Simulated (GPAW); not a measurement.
# S K ELNES/XANES of BaS3 (P-42_1m) from DFT, part 2 of 4

Aim: the near-edge shape at the S K edge of BaS3 (P-42_1m), and what the core hole does to it.

GPAW 26.7.0; X-ray absorption from dipole matrix elements to empty bands, plane-wave PAW LDA.

So far. Step 2 (Ground state of the crystal): The mesh shows a gap of 1.24 eV, so the hole is first treated in a charged cell, without the excited electron. Step 3 (Spectrum without a core hole, S atom 3): Main maxima below 24 eV (height): 1.1 eV (2.03), 4.1 eV (1.62), 8.0 eV (0.97) and 17.9 eV (0.98). A K edge sees empty p states on the absorber.

### 4. Spectrum without a core hole, S atom 5

This cheap baseline ignores the attraction of the hole: it shows the absorber's empty states as they are in the ground state. The data set with a hole of occupation 0 only carries the core orbital.

The absorber has 2 S at 2.07 Å (bent, 115°, site symmetry 2mm).

File xas.py:

```python
import numpy as np
from ase import Atoms
from ase.parallel import parprint, paropen
from gpaw import GPAW, PW, FermiDirac, Mixer, MixerDif, setup_paths
from gpaw.test import gen
setup_paths.insert(0, '.')
gen('S', name='nch1s', xcname='LDA', corehole=(1, 0, 0), write_xml=True)
from gpaw.mpi import world
world.barrier()

atoms = Atoms('Ba2S6',
    cell=[[6.95195505, 0, 0],
     [0, 6.95195505, 0],
     [0, 0, 4.21601149]],
    scaled_positions=[[0, 0, 0],
     [0.5, 0.5, 0],
     [0.17787913, 0.67787913, 0.52481284],
     [0.32212087, 0.17787913, 0.47518716],
     [0, 0.5, 0.7884904],
     [0.5, 0, 0.2115096],
     [0.82212087, 0.32212087, 0.52481284],
     [0.67787913, 0.82212087, 0.47518716]],
    pbc=True)
atoms.calc = calc = GPAW(legacy_gpaw=True, mode=PW(430), xc='LDA', setups={4: 'nch1s'},
    kpts={'size': (4, 4, 6), 'gamma': True}, occupations=FermiDirac(0.02),
    charge=0, mixer=Mixer(0.1, 5, 50), maxiter=150,
    convergence={'density': 0.0001}, txt='scf.txt')
energy = atoms.get_potential_energy() + calc.get_reference_energy()
ef = calc.get_fermi_level()
out = dict(energy=energy, fermi=ef, forces=atoms.get_forces().tolist())
parprint(f'all-electron energy {energy:.4f} eV, Fermi level {ef:.4f} eV')
ev = np.array([[calc.get_eigenvalues(k, s) for k in range(len(calc.get_ibz_k_points()))] for s in range(calc.get_number_of_spins())])
out['homo'], out['lumo'], out['counts'] = ev[ev < ef].max(), ev[ev > ef].min(), sorted(set((ev < ef).sum((0, 2)).tolist()))
out['filled'] = (ev[:, 0] < ef).sum(1).tolist()

from ase.units import Ha
from gpaw.xas import dipole_matrix_elements
nb = int(calc.get_number_of_electrons() / 2) + 124
top, nb = nb, nb + 8 + nb // 12
nscf = calc.fixed_density(kpts={'size': (4, 4, 5), 'gamma': True}, nbands=nb,
    convergence={'bands': top, 'eigenstates': 1e-5}, maxiter=60, txt='nscf.txt')
cell = atoms.cell.array
ops = [cell.T @ U.T @ np.linalg.inv(cell.T) for U in nscf.wfs.kd.symmetry.op_scc]
filled = [28]  # bands filled in the ground state, by spin
E = np.arange(-25, 34, 0.1)
fwhm = np.interp(E, [4, 25], [0.9, 3.5])
Y, X, zero, highest = 0, 0, 1e9, 1e9
for spin in range(nscf.get_number_of_spins()):
    wfs = nscf.wfs
    A = dipole_matrix_elements(wfs.setups[4])
    eps = np.zeros((wfs.kd.nibzkpts, nb))
    d = np.zeros((3, A.shape[1], wfs.kd.nibzkpts, nb), complex)
    for kpt in wfs.kpt_u:
        if kpt.s == spin and 4 in kpt.P_ani:
            eps[kpt.k] = kpt.eps_n * Ha
            d[:, :, kpt.k] = (kpt.weight * wfs.nspins / 2) ** 0.5 * np.inner(A, kpt.P_ani[4])
    world.sum(eps)
    world.sum(d)
    T = np.einsum('amkn,bmkn->abkn', d, d.conj()).real
    T = sum(np.einsum('ai,ijkn,bj->abkn', R, T, R) for R in ops) / len(ops)
    empty = np.ones_like(eps, bool) & (np.arange(nb) >= filled[spin])
    zero, highest = min(zero, eps[empty].min()), min(highest, eps[:, top - 1].min())
    lines = [(eps, T, empty)] if spin == 0 else lines + [(eps, T, empty)]
for eps, T, empty in lines:
    f = np.einsum('aakn->akn', T).reshape(3, -1)
    x = eps.ravel() - zero
    w = np.interp(x, E, fwhm) / 2.35482
    g = np.exp(-0.5 * ((E[:, None] - x) / w) ** 2) / (w * (2 * np.pi) ** 0.5)
    Y = Y + (f * empty.ravel()) @ g.T
    X = X + (f * ~empty.ravel()) @ g.T
out.update(E=E.round(2).tolist(), xas=Y.tolist(), xes=X.tolist(), zero=zero, valid=highest - zero, nk=len(eps), nb=nb)
for i in range(0, len(E), 10):
    parprint(f'{E[i]:7.2f}', *(f'{v:10.3e}' for v in Y[:, i]))
import json
with paropen('out.json', 'w') as f:
    json.dump(out, f)
```

Launch:

```bash
> OMP_NUM_THREADS=1 mpirun -n 4 gpaw python xas.py
```

Numbers of over 12 decimals in the logs are rounded to 6 here.

The program printed:

```text
Input parameters:
  convergence: {density: 0.0001}
  kpts: {gamma: True,
         size: (4, 4, 6)}
  maxiter: 150
  mixer: {backend: pulay,
          beta: 0.1,
          method: separate,
          nmaxold: 5,
          weight: 50}
  mode: {ecut: 430.0,
         name: pw}
  occupations: {fixmagmom: False,
                name: fermi-dirac,
                width: 0.02}
  setups: {4: nch1s}

Initialize ...

[...]
*p    :     0.738861
*d    :     0.000000
--------------------------------

Diagonalizing with gridspacing h=0.050

state   all-electron     PAW
-------------------------------
3s:      -0.634959    -0.635587
3p:      -0.261139    -0.261554
*d:                    0.043150
*f:                    0.074695
-------------------------------
all-electron energy -507204.5122 eV, Fermi level 6.2921 eV
[...]
32.00  2.181e-06  2.181e-06  2.226e-06
  33.00  2.013e-06  2.013e-06  2.143e-06
[key lines of the parts left out:]
Converged after 15 iterations.
Dipole moment: (-0.000000, -0.000000, 0.000000) |e|*Ang
Free energy:    -41.461434
Fermi level: 6.29212
```

It took 2.5 min on 4 MPI ranks of Arm Neoverse V2, shared host; peak memory 0.43 GiB.

The S K spectrum, S atom 5, no core hole (energy from the lowest empty level; intensity scaled to a mean of 1 over the first 20 eV; polarised curves are means over the symmetry-equivalent atoms):

| E (eV) | isotropic | ε ⊥ c | ε ∥ c |
| --- | --- | --- | --- |
| -2.0 | 0.00 | 0.00 | 0.00 |
| -1.4 | 0.00 | 0.00 | 0.00 |
| -0.8 | 0.01 | 0.00 | 0.02 |
| -0.2 | 0.21 | 0.05 | 0.54 |
| 0.4 | 1.34 | 0.45 | 3.12 |
| 1.0 | 2.91 | 1.90 | 4.93 |
| 1.6 | 3.08 | 3.48 | 2.28 |
| 2.2 | 1.62 | 2.00 | 0.85 |
| 2.8 | 1.08 | 1.25 | 0.75 |
| 3.4 | 1.49 | 1.67 | 1.13 |
| 4.0 | 1.38 | 1.53 | 1.08 |
| 4.6 | 0.88 | 1.00 | 0.65 |
| 5.2 | 0.61 | 0.71 | 0.42 |
| 5.8 | 0.60 | 0.67 | 0.47 |
| 6.4 | 0.60 | 0.60 | 0.61 |
| 7.0 | 0.64 | 0.57 | 0.77 |
| 7.6 | 0.73 | 0.65 | 0.90 |
| 8.2 | 0.88 | 0.79 | 1.07 |
| 8.8 | 0.98 | 0.88 | 1.18 |
| 9.4 | 0.96 | 0.87 | 1.15 |
| 10.0 | 0.86 | 0.80 | 0.98 |
| 10.6 | 0.75 | 0.73 | 0.79 |
| 11.2 | 0.70 | 0.73 | 0.65 |
| 11.8 | 0.71 | 0.78 | 0.58 |
| 12.4 | 0.75 | 0.84 | 0.58 |
| 13.0 | 0.78 | 0.87 | 0.61 |
| 13.6 | 0.80 | 0.86 | 0.67 |
| 14.2 | 0.83 | 0.87 | 0.75 |
| 14.8 | 0.86 | 0.88 | 0.83 |
| 15.4 | 0.87 | 0.87 | 0.88 |
| 16.0 | 0.85 | 0.83 | 0.89 |
| 16.6 | 0.81 | 0.78 | 0.86 |
| 17.2 | 0.77 | 0.74 | 0.82 |
| 17.8 | 0.75 | 0.72 | 0.80 |
| 18.4 | 0.74 | 0.72 | 0.78 |
| 19.0 | 0.74 | 0.73 | 0.76 |
| 19.6 | 0.75 | 0.75 | 0.74 |
| 20.2 | 0.77 | 0.78 | 0.74 |
| 20.8 | 0.80 | 0.82 | 0.77 |
| 21.4 | 0.83 | 0.85 | 0.79 |
| 22.0 | 0.84 | 0.85 | 0.81 |
| 22.6 | 0.83 | 0.84 | 0.80 |
| 23.2 | 0.79 | 0.80 | 0.78 |
| 23.8 | 0.75 | 0.76 | 0.74 |
| 24.4 | 0.72 | 0.72 | 0.71 |
| 25.0 | 0.70 | 0.70 | 0.69 |
| 25.6 | 0.70 | 0.70 | 0.69 |
| 26.2 | 0.71 | 0.71 | 0.71 |
| 26.8 | 0.73 | 0.73 | 0.74 |
| 27.4 | 0.75 | 0.75 | 0.76 |
| 28.0 | 0.77 | 0.77 | 0.77 |
| 28.6 | 0.78 | 0.78 | 0.76 |
| 29.2 | 0.77 | 0.78 | 0.74 |
| 29.8 | 0.75 | 0.76 | 0.71 |

Main maxima below 24 eV (height): 1.4 eV (3.24), 3.6 eV (1.53), 9.0 eV (0.98), 15.3 eV (0.87) and 22.0 eV (0.84). 

The same matrix elements for filled bands give the S K emission of S atom 5 (ground-state approximation; energy from the lowest empty level, largest value 1):

| E (eV) | emission |
| --- | --- |
| -24.00 | 0.00 |
| -23.25 | 0.00 |
| -22.50 | 0.00 |
| -21.75 | 0.00 |
| -21.00 | 0.00 |
| -20.25 | 0.00 |
| -19.50 | 0.00 |
| -18.75 | 0.00 |
| -18.00 | 0.00 |
| -17.25 | 0.02 |
| -16.50 | 0.02 |
| -15.75 | 0.00 |
| -15.00 | 0.04 |
| -14.25 | 0.10 |
| -13.50 | 0.06 |
| -12.75 | 0.04 |
| -12.00 | 0.00 |
| -11.25 | 0.02 |
| -10.50 | 0.01 |
| -9.75 | 0.00 |
| -9.00 | 0.00 |
| -8.25 | 0.00 |
| -7.50 | 0.17 |
| -6.75 | 0.75 |
| -6.00 | 0.75 |
| -5.25 | 0.98 |
| -4.50 | 0.37 |
| -3.75 | 0.11 |
| -3.00 | 0.27 |
| -2.25 | 0.28 |
| -1.50 | 0.50 |
| -0.75 | 0.05 |
| 0.00 | 0.00 |
| 0.75 | 0.00 |
| 1.50 | 0.00 |
| 2.25 | 0.00 |
| 3.00 | 0.00 |

Emission maxima: -14.4 eV (0.11), -5.2 eV (1.00), -3.0 eV (0.27) and -1.6 eV (0.56).

### 5. Supercell without a hole, the energy reference

The photon energy needs a difference of total energies, so the cell and mesh of the coming hole run are first run without a hole.

File scf.py:

```python
import numpy as np
from ase import Atoms
from ase.parallel import parprint, paropen
from gpaw import GPAW, PW, FermiDirac, Mixer, MixerDif, setup_paths
from gpaw.test import gen
setup_paths.insert(0, '.')
gen('S', name='nch1s', xcname='LDA', corehole=(1, 0, 0), write_xml=True)
from gpaw.mpi import world
world.barrier()

atoms = Atoms('Ba4S12',
    cell=[[6.95195505, 0, 4.21601149],
     [0, 6.95195505, 4.21601149],
     [0, -6.95195505, 4.21601149]],
    scaled_positions=[[0, 0, 0],
     [0, 0.5, 0.5],
     [0.5, 0, 0.5],
     [0.5, 0.5, 0],
     [0.17787913, 0.51240642, 0.83452729],
     [0.17787913, 0.01240642, 0.33452729],
     [0.32212087, 0.16547271, 0.98759358],
     [0.32212087, 0.66547271, 0.48759358],
     [0, 0.6442452, 0.1442452],
     [0, 0.1442452, 0.6442452],
     [0.5, 0.8557548, 0.8557548],
     [0.5, 0.3557548, 0.3557548],
     [0.82212087, 0.01240642, 0.69028555],
     [0.82212087, 0.51240642, 0.19028555],
     [0.67787913, 0.30971445, 0.48759358],
     [0.67787913, 0.80971445, 0.98759358]],
    pbc=True)
atoms.calc = calc = GPAW(legacy_gpaw=True, mode=PW(430), xc='LDA', setups={4: 'nch1s'},
    kpts={'size': (3, 3, 3), 'gamma': True}, occupations=FermiDirac(0.02),
    charge=0, mixer=Mixer(0.1, 5, 50), maxiter=150,
    convergence={'density': 0.0001}, txt='scf.txt')
energy = atoms.get_potential_energy() + calc.get_reference_energy()
ef = calc.get_fermi_level()
out = dict(energy=energy, fermi=ef, forces=atoms.get_forces().tolist())
parprint(f'all-electron energy {energy:.4f} eV, Fermi level {ef:.4f} eV')
ev = np.array([[calc.get_eigenvalues(k, s) for k in range(len(calc.get_ibz_k_points()))] for s in range(calc.get_number_of_spins())])
out['homo'], out['lumo'], out['counts'] = ev[ev < ef].max(), ev[ev > ef].min(), sorted(set((ev < ef).sum((0, 2)).tolist()))
out['filled'] = (ev[:, 0] < ef).sum(1).tolist()
import json
with paropen('out.json', 'w') as f:
    json.dump(out, f)
```

Launch:

```bash
> OMP_NUM_THREADS=1 mpirun -n 4 gpaw python scf.py
```

The program printed:

```text
Input parameters:
  convergence: {density: 0.0001}
  kpts: {gamma: True,
         size: (3, 3, 3)}
  maxiter: 150
  mixer: {backend: pulay,
          beta: 0.1,
          method: separate,
          nmaxold: 5,
          weight: 50}
  mode: {ecut: 430.0,
         name: pw}
  occupations: {fixmagmom: False,
                name: fermi-dirac,
                width: 0.02}
  setups: {4: nch1s}

Initialize ...

[...]
3s(2) :    -0.634959     1.191395
*s    :     0.365041
3p(4) :    -0.261139     0.997058
*p    :     0.738861
*d    :     0.000000
--------------------------------

Diagonalizing with gridspacing h=0.050

state   all-electron     PAW
-------------------------------
3s:      -0.634959    -0.635587
3p:      -0.261139    -0.261554
*d:                    0.043150
*f:                    0.074695
-------------------------------
all-electron energy -1014409.0238 eV, Fermi level 6.3192 eV
[key lines of the parts left out:]
Converged after 15 iterations.
Dipole moment: (-0.000000, -23.582639, -0.000000) |e|*Ang
Free energy:    -82.922281
Fermi level: 6.31921
```

Elapsed: 56 s, on 4 MPI ranks; peak memory 0.35 GiB.

Reference energy: -1014409.024 eV with the cores included.

(Part 2 of 4 ends here.)

[Banner, clock and machine lines of the logs are left out without a mark of their own.]

[Logs are printed without paths, hosts, clocks, repeated set-up lines and the standing remarks that a program may print on its own settings, such as how far it seeks lower states.]

[Hosts, paths, dates, database ids (printed as entryN), source tags and the programs' standing remarks are cut or masked in the printed files.]

[Lists of maxima count a maximum above −3 eV only where it reaches 4 % of the highest in the window and stands out from its surroundings by 2 % of it (1.5 % where it reaches 55 %); shoulders and weaker maxima are passed over, and of the rest the first, up to two pre-edge ones and the few strongest are named.]
